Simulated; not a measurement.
# NaNbO3 (Lueshite): band gap by G0W0 on HSE06

How far does one-shot GW move the HSE06 gap of NaNbO3 (Lueshite)?

Main program and level: unnamed code; HSE06, then G0W0 on it, plane waves, PAW.

## Step 1: The starting structure

The structure is trigonal, space group R3c (No. 161). Conventional cell: a = 5.486 Å, b = 5.486 Å, c = 13.730 Å, α = 90.00°, β = 90.00°, γ = 120.00°. Nearest to Na lie 6 O at 2.42 to 2.50 Å. Nearest to Nb lie 6 O at 1.89 to 2.10 Å. Nearest to O lie 2 Nb at 1.89 to 2.10 Å and 2 Na at 2.42 to 2.50 Å. Farther neighbours and most contacts between anions are not listed.

Geometry: measured cell, ions relaxed with LDA. The runs that relaxed it are not among those shown. The default PAW set here is soft_2. Its files were made with PBE.

## Step 2: HSE06 levels on the mesh and at listed points

HSE06 mixes in a quarter of exact exchange at short range.

This step: DFT, HSE06, plane waves, PAW.

input.yaml

```yaml
crystal:
  lattice:
    - [2.7428292764, 1.5835732211, 4.576709489]
    - [-2.7428292764, 1.5835732211, 4.576709489]
    - [0.0, -3.1671464421, 4.576709489]
  atoms:
    - { symbol: Na, position: [0.0019519153, 0.0019519153, 0.0019519153] }
    - { symbol: Na, position: [0.5019519153, 0.5019519153, 0.5019519153] }
    - { symbol: Nb, position: [0.7394924672, 0.7394924672, 0.7394924672] }
    - { symbol: Nb, position: [0.2394924672, 0.2394924672, 0.2394924672] }
    - { symbol: O, position: [0.9705623908, 0.4124732411, 0.5405199856] }
    - { symbol: O, position: [0.4124732411, 0.5405199856, 0.9705623908] }
    - { symbol: O, position: [0.5405199856, 0.9705623908, 0.4124732411] }
    - { symbol: O, position: [0.9124732411, 0.4705623908, 0.0405199856] }
    - { symbol: O, position: [0.0405199856, 0.9124732411, 0.4705623908] }
    - { symbol: O, position: [0.4705623908, 0.0405199856, 0.9124732411] }
kpoints:
  mp_grid: { grid: [4, 4, 4] }
  band_path:
    path:
      - [0.0, 0.0, 0.0]
      - [0.5, 0.5, 0.5]
      - [0.75351947, 0.24648053, 0.5]
      - [0.5, -0.24648053, 0.24648053]
      - [0.5, 0.0, 0.0]
      - [0.37324027, -0.37324027, 0.0]
      - [0.62675973, 0.0, 0.37324027]
      - [0.5, 0.0, 0.5]
    npoints: 1
hamiltonian:
  xc: hse06
scf:
  occupations: { method: fixed }
  n_extra_bands: 7
output:
  eigenvalues: true
```

Run with:

```bash
$ dft run input.yaml --threads 3 --pin off --max-ram 92160MiB --backend cuda --events-out ev --progress --plain --runs-dir out --devices 1 --max-vram 13GiB  # rebuilt from the run's record
```

Numbers of over 12 decimals in the logs are rounded to 6 here.

The log of the run:

```text
scf.n_extra_bands = 7 over 40 filled bands (N_el = 80.0): the run solves 47 bands
GPUs: using 1 of 1 available (devices: 1).
Engine: dft, x86_64-unknown-linux-gnu
Pseudopotentials: kind: paw
Pseudopotential: Na, paw, valence charge 9, recommended cutoff 420 eV (normal), Na.paw
Pseudopotential: Nb, paw, valence charge 13, recommended cutoff 420 eV (normal), Nb.paw
Pseudopotential: O, paw, valence charge 6, recommended cutoff 420 eV (normal), O.paw
Functional definition: HSE06
  parameter a = 0.25
  parameter omega = 0.11/bohr
  exchange = pbe_x - a*pbe_x_sr(omega) + a*exact_x_sr(omega)
  correlation = pbe_c
davidson cushion auto → on  (no smearing: the cushion is to keep the highest requested band from converging to the state above it; pin scf.eigensolver.cushion to override)
device memory: the entry about to start is reckoned to put 2.5 GiB on a device that reports 36.3 GiB free (of which the cap on the GPU budget leaves the run 13.0 GiB)
GPU FFT provider: cuFFT
GPU libraries: cuBLAS 13.8.2, cuFFT 12.4.0, cuSOLVER 12.3.4
Crystal: 10 atoms, lattice volume = 119.273 Å³
Basis set: ecut = 420 eV, 2331 PW (Γ)
Bands: 47, of which v1, the nominal top of the filled ones, is band 40 counted from 1 (39 counted from 0)
Symmetry: 6 space group operations
Space group: R3c (ITA 161), of the structure as read, at distance tolerance 4.9e-5 Å
k-points: 13 of 64 (time reversal used)
Non-local potential: Na, projectors of the file, l = 0: 3, l = 1: 2, l = 2: 1
Non-local potential: Nb, projectors of the file, l = 0: 3, l = 1: 2, l = 2: 2, l = 3: 1
Non-local potential: O, projectors of the file, l = 0: 2, l = 1: 2, l = 2: 1
PAW form: soft (Blöchl's): semilocal exchange-correlation on the pseudo side does not see the compensation charge
PAW frozen core: Na, regenerated for the run's functional, and the local potential with it (the file was generated under x = pbe(κ = 0.804, μ = 0.219515), c = pbe(β = 0.066725))
PAW frozen core: Nb, regenerated for the run's functional, and the local potential with it (the file was generated under x = pbe(κ = 0.804, μ = 0.219515), c = pbe(β = 0.066725))
PAW frozen core: O, regenerated for the run's functional, and the local potential with it (the file was generated under x = pbe(κ = 0.804, μ = 0.219515), c = pbe(β = 0.066725))
PAW one-centre angular grid: Na, 110 points (default); XC on 96 Gauss nodes
PAW one-centre angular grid: Nb, 590 points (default); XC on 64 Gauss nodes
PAW one-centre angular grid: O, 110 points (default); XC on 96 Gauss nodes
Initial density: superposition of atomic densities (neutral atoms: chi_scale 0, normalization atom), corrected by the library's trained network
Initial wavefunctions: pseudopotential atomic-orbital guess
GPU buffer pool allocated for 64000 grid points (all kernels)
GPU transforms: local potential and band sums: pruned to the plane-wave sphere, on 40×40×40
Functional: x = pbe(κ = 0.804, μ = 0.219515), c = pbe(β = 0.066725), warm-up for x = pbe(κ = 0.804, μ = 0.219515) + 0.25 (exact − pbe) at short range (hse, ω = 0.207870 Å⁻¹), c = pbe(β = 0.066725); HSE06 as pw.x's `hse` composes it (authors' and Libxc's form: `xc: wpbeh`)
SCF iter   1: F=—  HF=-15492.203284 eV  |F-HF|=—  |Δ(HF+E_count)|=         —  Δρ=1.78e-3  dr2=1.34e-3  ethr=1.77e-3  ⟨swp⟩=5.6  Hψ=2754  notcnv=0
preconditioner: auto → none  [insulator: Δε(μ)=2.792 eV  Ē_g=13.582 eV  n_scr=26 (ndim 8)  ℏωp=26.3 eV  f_vac=0.048]
SCF iter   2: F=-15492.207479 eV  HF=-15492.207315 eV  |F-HF|=1.64e-4  |Δ(HF+E_count)|=   4.03e-3  Δρ=8.60e-4  dr2=4.88e-4  ethr=1.68e-6  ⟨swp⟩=5.0  Hψ=2456  notcnv=0
SCF 1 stopped early in 2 iterations: F = -15492.207479 eV  dr2 = 4.88e-4
  greatest PAW one-centre occupation: 0.999 electrons in one spin orbital (limit 2), on the Na atom at site 1 (counted from 0), in its partial waves of l = 0
device memory: the entry about to start is reckoned to put 3.0 GiB on a device that reports 36.3 GiB free (of which the cap on the GPU budget leaves the run 13.0 GiB)
GPU FFT provider: cuFFT
GPU libraries: cuBLAS 13.8.2, cuFFT 12.4.0, cuSOLVER 12.3.4
Initial density: handed on by an earlier stage of this run
Initial wavefunctions: those handed on with the density
GPU buffer pool allocated for 64000 grid points (all kernels)
GPU transforms: local potential and band sums: pruned to the plane-wave sphere, on 40×40×40
Functional: x = pbe(κ = 0.804, μ = 0.219515) + 0.25 (exact − pbe) at short range (hse, ω = 0.207870 Å⁻¹), c = pbe(β = 0.066725); HSE06 as pw.x's `hse` composes it (authors' and Libxc's form: `xc: wpbeh`)
Exchange kernel: α = 0.2500, screened, ω = 0.2079 Å⁻¹, Wigner–Seitz truncation, v(0) = 1046.0149 eV·Å³, q-mesh 4×4×4, nearest image of the exchange supercell L = 21.94 Å, pair-density grid 24×24×24, without the augmentation charges, whose exchange is taken in its separable form by FFT convolution over the k-point mesh (sized by the pseudopotential files, 32×32×32 at the most), smooth part of the exact exchange by density-matrix convolution in up to 3.35 GiB of GPU memory as planned if the GPU has room (build and FFT work areas not counted)
Frozen-core exchange: fock
SCF iter   1: F=—  HF=-15495.631212 eV  |F-HF|=—  |Δ(HF+E_count)|=         —  Δρ=1.72e-2  dr2=5.94e-1  ethr=6.10e-6  ⟨swp⟩=5.8  Hψ=2844  notcnv=0
preconditioner: auto → none  [insulator: Δε(μ)=4.596 eV  Ē_g=16.302 eV  n_scr=26 (ndim 8)  ℏωp=26.3 eV  f_vac=0.046]
SCF iter   2: F=—  HF=-15495.517828 eV  |F-HF|=—  |Δ(HF+E_count)|=   1.13e-1  Δρ=1.54e-2  dr2=2.79e-1  ethr=6.10e-6  ⟨swp⟩=5.0  Hψ=2610  notcnv=0
SCF iter   3: F=—  HF=-15495.459132 eV  |F-HF|=—  |Δ(HF+E_count)|=   5.87e-2  Δρ=3.06e-3  dr2=1.31e-2  ethr=6.10e-6  ⟨swp⟩=4.0  Hψ=2210  notcnv=0
SCF iter   4: F=—  HF=-15495.498693 eV  |F-HF|=—  |Δ(HF+E_count)|=   3.96e-2  Δρ=2.46e-3  dr2=9.16e-3  ethr=6.10e-6  ⟨swp⟩=3.0  Hψ=1849  notcnv=0
iter 5 solved again at ethr=2.02e-7 eV; its pass at ethr=6.10e-6 eV (dr2=1.61e-4 eV) is discarded
SCF iter   5: F=—  HF=-15495.496245 eV  |F-HF|=—  |Δ(HF+E_count)|=   2.45e-3  Δρ=6.07e-4  dr2=1.99e-4  ethr=2.02e-7  ⟨swp⟩=3.0  Hψ=2936  notcnv=0
SCF iter   6: F=-15495.496601 eV  HF=-15495.496613 eV  |F-HF|=1.23e-5  |Δ(HF+E_count)|=   3.68e-4  Δρ=1.58e-4  dr2=2.31e-5  ethr=2.02e-7  ⟨swp⟩=3.4  Hψ=1757  notcnv=0
SCF 2 stopped early in 6 iterations: F = -15495.496601 eV  dr2 = 2.31e-5
  greatest PAW one-centre occupation: 1.000 electrons in one spin orbital (limit 2), on the Nb atom at site 3 (counted from 0), in its partial waves of l = 0
hybrid outer 1: dexx = +4.487e-2 eV, tail = 1.08e-4 eV
GPU FFT provider: cuFFT
GPU libraries: cuBLAS 13.8.2, cuFFT 12.4.0, cuSOLVER 12.3.4
GPU buffer pool allocated for 64000 grid points (all kernels)
GPU transforms: local potential and band sums: pruned to the plane-wave sphere, on 40×40×40
Exchange kernel: α = 0.2500, screened, ω = 0.2079 Å⁻¹, Wigner–Seitz truncation, v(0) = 1046.0149 eV·Å³, q-mesh 4×4×4, nearest image of the exchange supercell L = 21.94 Å, pair-density grid 24×24×24, without the augmentation charges, whose exchange is taken in its separable form by FFT convolution over the k-point mesh (sized by the pseudopotential files, 32×32×32 at the most), smooth part of the exact exchange by density-matrix convolution in up to 3.35 GiB of GPU memory as planned if the GPU has room (build and FFT work areas not counted)
Frozen-core exchange: fock
SCF iter   1: F=—  HF=-15495.495954 eV  |F-HF|=—  |Δ(HF+E_count)|=         —  Δρ=5.97e-5  dr2=3.36e-6  ethr=6.76e-7  ⟨swp⟩=3.1  Hψ=1400  notcnv=0
preconditioner: auto → none  [insulator: Δε(μ)=4.151 eV  Ē_g=15.893 eV  n_scr=26 (ndim 8)  ℏωp=26.3 eV  f_vac=0.054]
iter 2 solved again at ethr=1.75e-10 eV; its pass at ethr=3.11e-9 eV (dr2=1.40e-7 eV) is discarded
SCF iter   2: F=—  HF=-15495.495954 eV  |F-HF|=—  |Δ(HF+E_count)|=   8.28e-8  Δρ=2.10e-5  dr2=3.93e-7  ethr=1.75e-10  ⟨swp⟩=2.1  Hψ=3422  notcnv=0
SCF iter   3: F=—  HF=-15495.495956 eV  |F-HF|=—  |Δ(HF+E_count)|=   1.86e-6  Δρ=2.09e-5  dr2=5.42e-7  ethr=1.75e-10  ⟨swp⟩=4.6  Hψ=2238  notcnv=0  defer=1
SCF iter   4: F=-15495.495956 eV  HF=-15495.495956 eV  |F-HF|=1.64e-11  |Δ(HF+E_count)|=   1.31e-7  Δρ=3.45e-6  dr2=8.95e-9  ethr=1.75e-10  ⟨swp⟩=3.2  Hψ=1754  notcnv=0
SCF 3 converged in 4 iterations: F = -15495.495956 eV  dr2 = 8.95e-9
hybrid outer 2: dexx = +1.871e-6 eV, tail = 3.76e-8 eV, Δε = 2.93e-3 eV (about 6.87e-5 eV left of the loop's levels)
device memory: the entry about to start is reckoned to put 0.9 GiB on a device that reports 37.7 GiB free (of which the cap on the GPU budget leaves the run 13.0 GiB)
NSCF: frozen V_eff on 8 k-points
hybrid SCF converged: 2 outer / 10 inner (+2 warm-up), last move |dexx| = 1.87e-6 eV, tail = 3.76e-8 eV
Stability not checked: this state was not tested for a lower state beside it, because the functional holds exact exchange (a hybrid, or Hartree-Fock), whose exchange loop this test does not read (fock_operator; see scf.lower_state_search)
Free energy (F): -15495.495956 eV
Frozen-core exchange: fock
Harris-Foulkes:  -15495.495956 eV  (|F-HF|=1.64e-11)
Internal energy: -15495.495956 eV  (E = F + TS)
E sigma→0 (E₀):  -15495.495956 eV
Fermi energy:    6.284262 eV
--- Per-component energies (eV) ---
  E_band       = -905.597014
  E_kinetic    = 2090.288244
  E_local      = -6133.837966  (includes V_loc(G=0)·N_el)
  E_nonlocal   = 735.017504
  E_hartree    = 2092.093175
  E_xc         = -701.986071
  E_vxc        = -871.066088  (∫ρ·V_xc dr)
  E_exx        = -275.236701  (= α·E_x^exact, valence–valence)
  E_paw        = -7518.824428  (= ΣΔE_a)
  E_vpaw       = -359.726855  (= ΣTr[D̂ρ^β])
  E_aug_tail   = 0.014411  (compensation charges beyond the density's cutoff)
  E_ewald      = -5781.961197
  E_core_change = -1.062927  (= ΣΔE_core)
  E_smearing   = -0.000000  (= −TS)
  E_closure    = -0.000000  (closes the sum)
  Σ components = -15495.495956   (vs F -15495.495956, Δ=0.00e0)
--- Band table (eV; the first three rows and the last of 13) ---
  k-point 0: bands = [... 36 lower, 5.4113, 6.1655, 6.2843, 6.2843, 10.4346, 10.4346, 10.8047, 13.2388, ... 3 higher]
  k-point 1: bands = [... 36 lower, 5.4874, 6.0235, 6.1290, 6.1562, 10.7616, 10.9446, 11.1723, 12.8784, ... 3 higher]
  k-point 2: bands = [... 36 lower, 5.7082, 5.7082, 5.8308, 5.8308, 11.6450, 11.6450, 12.1940, 12.1940, ... 3 higher]
  k-point 12: bands = [... 36 lower, 5.5884, 5.5884, 5.7643, 5.7643, 12.0024, 12.0024, 12.2741, 12.2741, ... 3 higher]
```

Elapsed: 24 s, on 1 × NVIDIA H100 80GB HBM3 (shared by 6 runs) with 3 threads of AMD EPYC 7R13 (Zen 3), shared host; peak memory 1.4 GiB.

Numbers from this step:

| Quantity | Value |
| --- | --- |
| gap | 4.150 eV |
| valence top at | Γ |
| conduction bottom at | Γ |
| least direct gap | 4.150 eV |
| exact-exchange fraction | 0.25 |

Over mesh and listed points the gap is 4.150 eV, direct, at k = Γ.

(Part 1 of 2 ends here.)

[Paths, hosts, dates, memory and timing lines, banners, echoed tables and standing remarks are left out of the program output.]

[Logs are printed without paths, hosts, clocks, repeated set-up lines and the standing remarks that a program may print on its own settings, such as how far it seeks lower states.]

[Runs of the session that timed out or met a known fault of the program may be left out.]

[Cells called generated may have been cut or substituted from an entry of the Crystallography Open Database or the Materials Project.]

[Hosts, paths, dates, database ids (printed as entryN), source tags and the programs' standing remarks are cut or masked in the printed files.]

[Where an RPA ε∞ is given, it is that of the G0W0 mesh and is not shown converged in it. Names of k-points follow the symmetry that the program found, which can be lower than the space group named. Band edges on a path are those of the sampled points; other points can move an edge, and change direct to indirect where valleys lie close.]

[Hybrid gaps are those of their k-mesh and are not shown converged in it.]
